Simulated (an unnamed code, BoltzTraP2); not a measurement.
# MgO: band edges, effective masses and transport

Wanted: the gap, valleys, effective masses and constant-relaxation-time transport of MgO.

Main program and level: unnamed code; DFT PBEsol, scalar-relativistic, plane waves, PAW.

Most raw output is cut from this account.

## (1) The starting structure

The structure is hexagonal, space group P6_3/mmc (No. 194). The conventional cell has a = 3.486 Å, b = 3.486 Å, c = 4.178 Å, α = 90.00°, β = 90.00°, γ = 120.00°. Mg has 5 O at 2.01 to 2.09 Å nearest. Nearest to O lie 5 Mg at 2.01 to 2.09 Å. Farther neighbours and most contacts between anions are not listed.

Structure file:

```cif
data_structure
_symmetry_space_group_name_H-M 'P6_3/mmc'
_symmetry_Int_Tables_number 194
_cell_length_a 3.4864
_cell_length_b 3.4864
_cell_length_c 4.1780
_cell_angle_alpha 90.000
_cell_angle_beta 90.000
_cell_angle_gamma 120.000
_cell_volume 43.98
loop_
_atom_site_label
_atom_site_type_symbol
_atom_site_symmetry_multiplicity
_atom_site_Wyckoff_symbol
_atom_site_fract_x
_atom_site_fract_y
_atom_site_fract_z
_atom_site_occupancy
Mg1 Mg 2 c 0.66667 0.33333 0.75000 1
O1 O 2 d 0.66667 0.33333 0.25000 1
```

## (2) A first look on a coarse mesh

A cheap first run: it tells metal from semiconductor and sets the mesh and the occupations of what follows.

input.yaml

```yaml
crystal:
  lattice:
    - [3.486378, 0.0, 0.0]
    - [-1.743189, 3.019292, 0.0]
    - [0.0, 0.0, 4.178041]
  atoms:
    - { symbol: Mg, position: [0.666667, 0.333333, 0.75] }
    - { symbol: Mg, position: [0.333333, 0.666667, 0.25] }
    - { symbol: O, position: [0.666667, 0.333333, 0.25] }
    - { symbol: O, position: [0.333333, 0.666667, 0.75] }
kpoints:
  mp_grid: { grid: [6, 6, 4] }
hamiltonian:
  xc: pbesol
scf:
  occupations: { method: gaussian, width: 0.1 }
output:
  forces: true
  stress: true
  eigenvalues: true
```

Run with:

```bash
dft run input.yaml --threads 2 --pin off --max-ram 5120MiB --backend cpu --events-out ev --progress --plain --runs-dir out
```

It took 0.97 s on 2 threads of Arm Neoverse N1, shared host; peak memory 0.27 GiB; 1.8 s of CPU time.

A gap read on the k-mesh alone can miss the band edges.

This step gave:

| Property | Result |
| --- | --- |
| free energy | -4951.4807 eV |
| pressure | 1.096 GPa |
| energy per atom | -1237.8702 eV |
| volume per atom | 10.99 Å³ |
| VBM k | 0, 0, 0 |
| CBM k | 0, 0, 0 |
| gap on the ground-state mesh | 3.317 eV |
| direct gap on the ground-state mesh | 3.317 eV |

The cell starts compressed (1.1 GPa), and the mesh shows a gap of 3.32 eV.

## (3) Relaxation

Gaps and masses hang on the geometry, which is therefore relaxed at this level first.

input.yaml, the sections that differ from step 2:

```yaml
kpoints:
  mp_grid: { grid: [9, 9, 6] }
scf:
  occupations: { method: gaussian, width: 0.02 }
output:
  forces: true
  stress: true
  eigenvalues: true
  write_density: true
  write_potential: true
  elf: true
  volumetric_format: npy
relax:
  adjacent_minimum: "off"
  f_tol: 0.005
  max_steps: 80
  cell: { stress_tol: 0.05 }
# crystal, hamiltonian: as in step 2
```

The job ended after 13 s (2 threads; peak memory 0.33 GiB).

Step by step:

```
step  energy less that of the first step (eV)  largest force component (eV/Å)  pressure (GPa)  volume (Å³)
   1                                   0.0000                          0.0000            1.10        43.98
   2                                  -0.0003                          0.0000            0.62        44.13
   3                                  -0.0001                          0.0000            0.00        44.32
   4                                  -0.0001                          0.0000            0.00        44.33
  5*                                  -0.0012                          0.0000            0.05        44.33
   6                                  -0.0012                          0.0000            0.00        44.34
  7*                                  -0.0013                          0.0000            0.00        44.34
```

Relaxation steps marked * repeat the geometry before them on a plane-wave basis chosen anew for their cell, so energy and pressure can jump there.

The run keeps the 24 symmetry operations that it works with, so distortions that break them were not tested.

```csv
"conventional cell, symmetrised",before,after,change
a (Å),3.486,3.494,+0.2 %
b (Å),3.486,3.494,+0.2 %
c (Å),4.178,4.194,+0.4 %
volume (Å³/atom),10.99,11.08,+0.8 %
```

The relaxed structure:

```xyz
4
Lattice="3.4940 0.0000 0.0000 -1.7470 3.0258 0.0000 0.0000 0.0000 4.1940" Properties=species:S:1:pos:R:3 pbc="T T T"
Mg    1.7470    1.0086    3.1455
Mg    0.0000    2.0172    1.0485
O     1.7470    1.0086    1.0485
O     0.0000    2.0172    3.1455
```

Numbers from this step:

```yaml
free_energy: -4951.4822 eV
pressure: 0.003385 GPa
energy_per_atom: -1237.8706 eV
volume_per_atom: 11.08 Å³
gap_on_the_ground_state_mesh: 3.275 eV
direct_gap_on_the_ground_state_mesh: 3.275 eV
```

Electrostatic potential energy in the ac plane at fractional y = 0.333, with atoms of Mg and O within 0.2 Å of it. With pseudopotentials it is smooth inside the atoms' cores, unlike the true potential.

Values in eV, 16 rows by 14 columns, each cell a mean:
```
  9  10  10  10  10   8   6   2  -1  -4  -3   1   5   7
  9  10  10  10   9   7   3  -7 -20 -30 -26 -12  -1   5
  8  10  10  10   9   6  -1 -22 -45 -53 -51 -32  -8   3
  8  10  10  10   8   5  -3 -32 -56 -56 -56 -45 -14   1
  8  10  10  10   9   6  -2 -25 -50 -56 -55 -37 -10   2
  8  10  10  10   9   7   2 -10 -28 -39 -35 -17  -3   4
  9  10  10  10  10   8   6   1  -4  -7  -6   0   4   7
  9   9  10  10   9   9   8   7   5   4   5   6   8   9
  9   8   8   8   9   9   9   9   7   4   5   8   9   9
  8   7   6   6   8   9   9   4 -10 -17 -15  -1   8   9
  7   5   4   5   6   8   8 -12 -30 -38 -34 -20   1   8
  7   5   4   4   6   8   6 -20 -37 -49 -43 -26  -4   8
  7   5   4   5   6   8   7 -15 -32 -42 -37 -23  -1   8
  8   7   6   6   7   9   9   1 -15 -22 -20  -5   7   9
  9   8   8   8   8   9   9   8   4   0   2   7   9   9
  9   9   9   9   9   9   9   8   6   5   6   7   8   9
```
Columns run along a (3.5 Å; values clipped at the 3rd and 97th percentile), rows up along c (4.2 Å). Atoms in or near the plane, at fractional coordinates: Mg at (0.67, 0.75), O at (0.67, 0.25).

ELF in the ac plane at fractional y = 0.333, with atoms of Mg and O within 0.2 Å of it. It is the smooth field of the valence electrons, not physical close to the nuclei.

Ten even steps from '0' (0.02) to '9' (0.82), each cell a mean:
```
12331000000000
35553101333200
46775103444410
47776204423420
47775203434410
35664101344200
13332100011000
01110112333321
10000247888763
20001479999986
30001599878998
30001699735998
30001699867998
20001489999996
10000258999864
00100124455431
```
Columns run along a (3.5 Å), rows up along c (4.2 Å). Atoms in or near the plane, at fractional coordinates: Mg at (0.67, 0.75), O at (0.67, 0.25).

Valence density in the ac plane at fractional y = 0.333, with atoms of Mg and O within 0.2 Å of it. It is the smooth field of the valence electrons, not physical close to the nuclei.

Ten steps, logarithmic in the rise over the least value, from '0' (0 e/Å³) to '9' (27 e/Å³), each cell a mean:
```
00000000111000
00000001455200
01110004788520
01111015899730
01110014798620
00000002566310
00000000122100
00000000111100
00000001222210
00000013444321
00000124566531
00000125676532
00000124666531
00000013455321
00000012233210
00000001111100
```
Columns run along a (3.5 Å), rows up along c (4.2 Å). Atoms in or near the plane, at fractional coordinates: Mg at (0.67, 0.75), O at (0.67, 0.25).

## (4) Tight relaxation

The runs that follow take small differences, which need a base closer to rest than an ordinary relaxation gives.

input.yaml

```yaml
crystal:
  lattice:
    - [3.4939500481, 0.0, 0.0]
    - [-1.7469750241, 3.0258495012, 0.0]
    - [0.0, 0.0, 4.1940264038]
  atoms:
    - { symbol: Mg, position: [0.6666666667, 0.3333333333, 0.75] }
    - { symbol: Mg, position: [0.3333333333, 0.6666666667, 0.25] }
    - { symbol: O, position: [0.6666666667, 0.3333333333, 0.25] }
    - { symbol: O, position: [0.3333333333, 0.6666666667, 0.75] }
kpoints:
  mp_grid: { grid: [9, 9, 6] }
hamiltonian:
  xc: pbesol
scf:
  occupations: { method: fixed }
output:
  forces: true
  stress: true
  eigenvalues: true
relax:
  adjacent_minimum: "off"
  f_tol: 0.001
  max_steps: 60
  cell: { stress_tol: 0.01 }
```

It took 4.3 s on 2 threads; peak memory 0.32 GiB; 8.3 s of CPU time.

Little changed from the start: no atom moved by 0.005 Å and no cell edge by 0.1 %.

This step gave:

```
pressure : 0.003376 GPa
```

## (5) Band mesh and path

Transport needs the bands over the whole zone. They are solved at fixed density on 21×21×14 points, with empty bands.

input.yaml, the sections that differ from step 4:

```yaml
kpoints:
  mp_grid: { grid: [9, 9, 6] }
  band_path:
    path:
      - [[0.0, 0.0, 0.0], [0.5, 0.0, 0.0], [0.33333333, 0.33333333, 0.0], [0.0, 0.0, 0.0], [0.0, 0.0, 0.5], [0.5, 0.0, 0.5], [0.33333333, 0.33333333, 0.5], [0.0, 0.0, 0.5]]
      - [[0.5, 0.0, 0.5], [0.5, 0.0, 0.0]]
      - [[0.33333333, 0.33333333, 0.5], [0.33333333, 0.33333333, 0.0]]
    npoints: 8
scf:
  occupations: { method: gaussian, width: 0.01 }
  n_extra_bands: 10
output:
  eigenvalues: true
  boltztrap: { nscf_kmesh: [21, 21, 14] }
checkpoint:
  read: start.run
  write: ck
  compress: false
  write_wavefunctions: false
  write_every: 100000
# crystal, hamiltonian: as in step 4
# relax: removed
```

Elapsed: 14 s, on 2 threads; peak memory 0.41 GiB; 27 s of CPU time.

Numbers from this step:

```
free energy     : -4951.4819 eV
energy per atom : -1237.8705 eV
```

Electronic bands along the path, in eV, zero at the Fermi level of the run; v1 is the highest filled band, c1 the lowest empty one:

| point | v4 | v3 | v2 | v1 | c1 | c2 |
| --- | --- | --- | --- | --- | --- | --- |
| Γ | -3.37 | -2.44 | -2.44 | -1.64 | 1.64 | 7.68 |
| halfway | -3.71 | -3.26 | -2.26 | -2.12 | 3.61 | 8.34 |
| M | -3.97 | -3.61 | -2.94 | -2.16 | 5.20 | 7.28 |
| halfway | -3.86 | -3.63 | -3.06 | -2.36 | 5.35 | 7.57 |
| K | -3.83 | -3.45 | -3.45 | -2.53 | 5.50 | 7.19 |
| halfway | -4.00 | -3.18 | -2.33 | -2.26 | 4.04 | 8.33 |
| Γ | -3.37 | -2.44 | -2.44 | -1.64 | 1.64 | 7.68 |
| halfway | -3.24 | -2.63 | -2.58 | -2.58 | 2.73 | 6.64 |
| A | -2.92 | -2.92 | -2.92 | -2.92 | 4.67 | 4.67 |
| halfway | -3.05 | -3.05 | -2.57 | -2.57 | 5.16 | 5.16 |
| L | -3.17 | -3.17 | -2.46 | -2.46 | 5.52 | 5.52 |
| halfway | -3.70 | -3.70 | -2.17 | -2.17 | 5.89 | 5.89 |
| H | -4.12 | -4.12 | -2.02 | -2.02 | 6.34 | 6.34 |
| halfway | -3.27 | -3.27 | -2.40 | -2.40 | 5.33 | 5.33 |
| A | -2.92 | -2.92 | -2.92 | -2.92 | 4.67 | 4.67 |
| jump to L | -3.17 | -3.17 | -2.46 | -2.46 | 5.52 | 5.52 |
| halfway | -3.75 | -3.36 | -2.49 | -2.26 | 5.31 | 6.11 |
| M | -3.97 | -3.61 | -2.94 | -2.16 | 5.20 | 7.28 |
| jump to H | -4.12 | -4.12 | -2.02 | -2.02 | 6.34 | 6.34 |
| halfway | -4.78 | -3.07 | -2.49 | -2.49 | 5.73 | 6.97 |
| K | -3.83 | -3.45 | -3.45 | -2.53 | 5.50 | 7.19 |

The path shows a direct gap of 3.27 eV (valence top at Γ, conduction bottom at Γ).

## (6) Effective masses

Central differences along 13 directions give the curvature at each extremum. Two step lengths are used, which the caption names.

input.yaml, the sections that differ from step 5:

```yaml
kpoints:
  mp_grid: { grid: [9, 9, 6] }
output:
  eigenvalues: true
  eigenstates:
    kpoints:
      - [0.0, 0.0, 0.0]
      - [0.004448635, -0.002224318, 0.0]
      - [0.0, 0.003852631, 0.0]
      - [0.0, 0.0, 0.00534]
      - [0.00314566, 0.001151392, 0.0]
      - [0.00314566, -0.004297052, 0.0]
      - [0.00314566, -0.00157283, 0.00377595]
      - [0.00314566, -0.00157283, -0.00377595]
      [... 151 more points cut here ...]
# crystal, hamiltonian, scf, checkpoint: as in step 5
```

Run time: 6.3 s. Hardware: 2 threads; peak memory 0.31 GiB.

Numbers from this step:

* gap: 3.275 eV
* least direct gap at the extrema: 3.275 eV

Principal masses from central differences at 0.008 and 0.03 1/Å; none where several bands meet, where no mass tensor could be fitted or where the gap at the point is too small for a parabola. Band extrema:

```
      band  point      k1      k2    k3  valleys in the zone  degeneracy  E - E_VBM (eV)  direct gap there (eV)  m1 (m_e)  m2 (m_e)  m3 (m_e)  DOS mass of one valley (m_e)  conductivity mass (m_e)  non-parabolicity (1/eV)
conduction      Γ       0       0     0                    1           1           3.275                  3.275     0.334     0.334     0.367                         0.345                    0.345                        -
   valence      Γ       0       0     0                    1           1               0                  3.275     0.388      2.04      2.04                          1.17                    0.843                        -
   valence      H  0.3333  0.3333  -0.5                    2           2         -0.3796                  8.358         -         -         -                             -                        -                        -
```

Cartesian directions of the cell. Directional masses, by row:

```csv
band,point,branch from the edge,offset from the edge (eV),m along 100 (m_e),m along 010 (m_e),m along 001 (m_e),m along 110 (m_e),m along 101 (m_e),m along 011 (m_e),m along 111 (m_e)
conduction,Γ,1,0,0.334,0.334,0.367,0.334,0.35,0.35,0.345
valence,Γ,1,0,2.02,2.03,0.386,2.02,0.654,0.654,0.845
valence,H,1,0,2.5,2.48,1.03,2.52,5.68,5.48,8.4
valence,H,2,0,2.5,2.48,1.03,2.52,0.85,0.853,0.948
```

Band alignment, in eV, zero at the valence-band maximum:

```
              energy (eV)
conduction Γ         3.27
   valence Γ         0.00
   valence H        -0.38
   valence H        -0.38
```

The refined gap is 3.275 eV, within a few meV of the value on the ground-state mesh.

(Part 1 of 3 ends here.)

[Launcher and loader lines and one remark on files are left out of these logs.]

[Logs are printed without paths, hosts, clocks, repeated set-up lines and the standing remarks that a program may print on its own settings, such as how far it seeks lower states.]

[Hosts, paths, dates, database ids (printed as entryN), source tags and the programs' standing remarks are cut or masked in the printed files.]
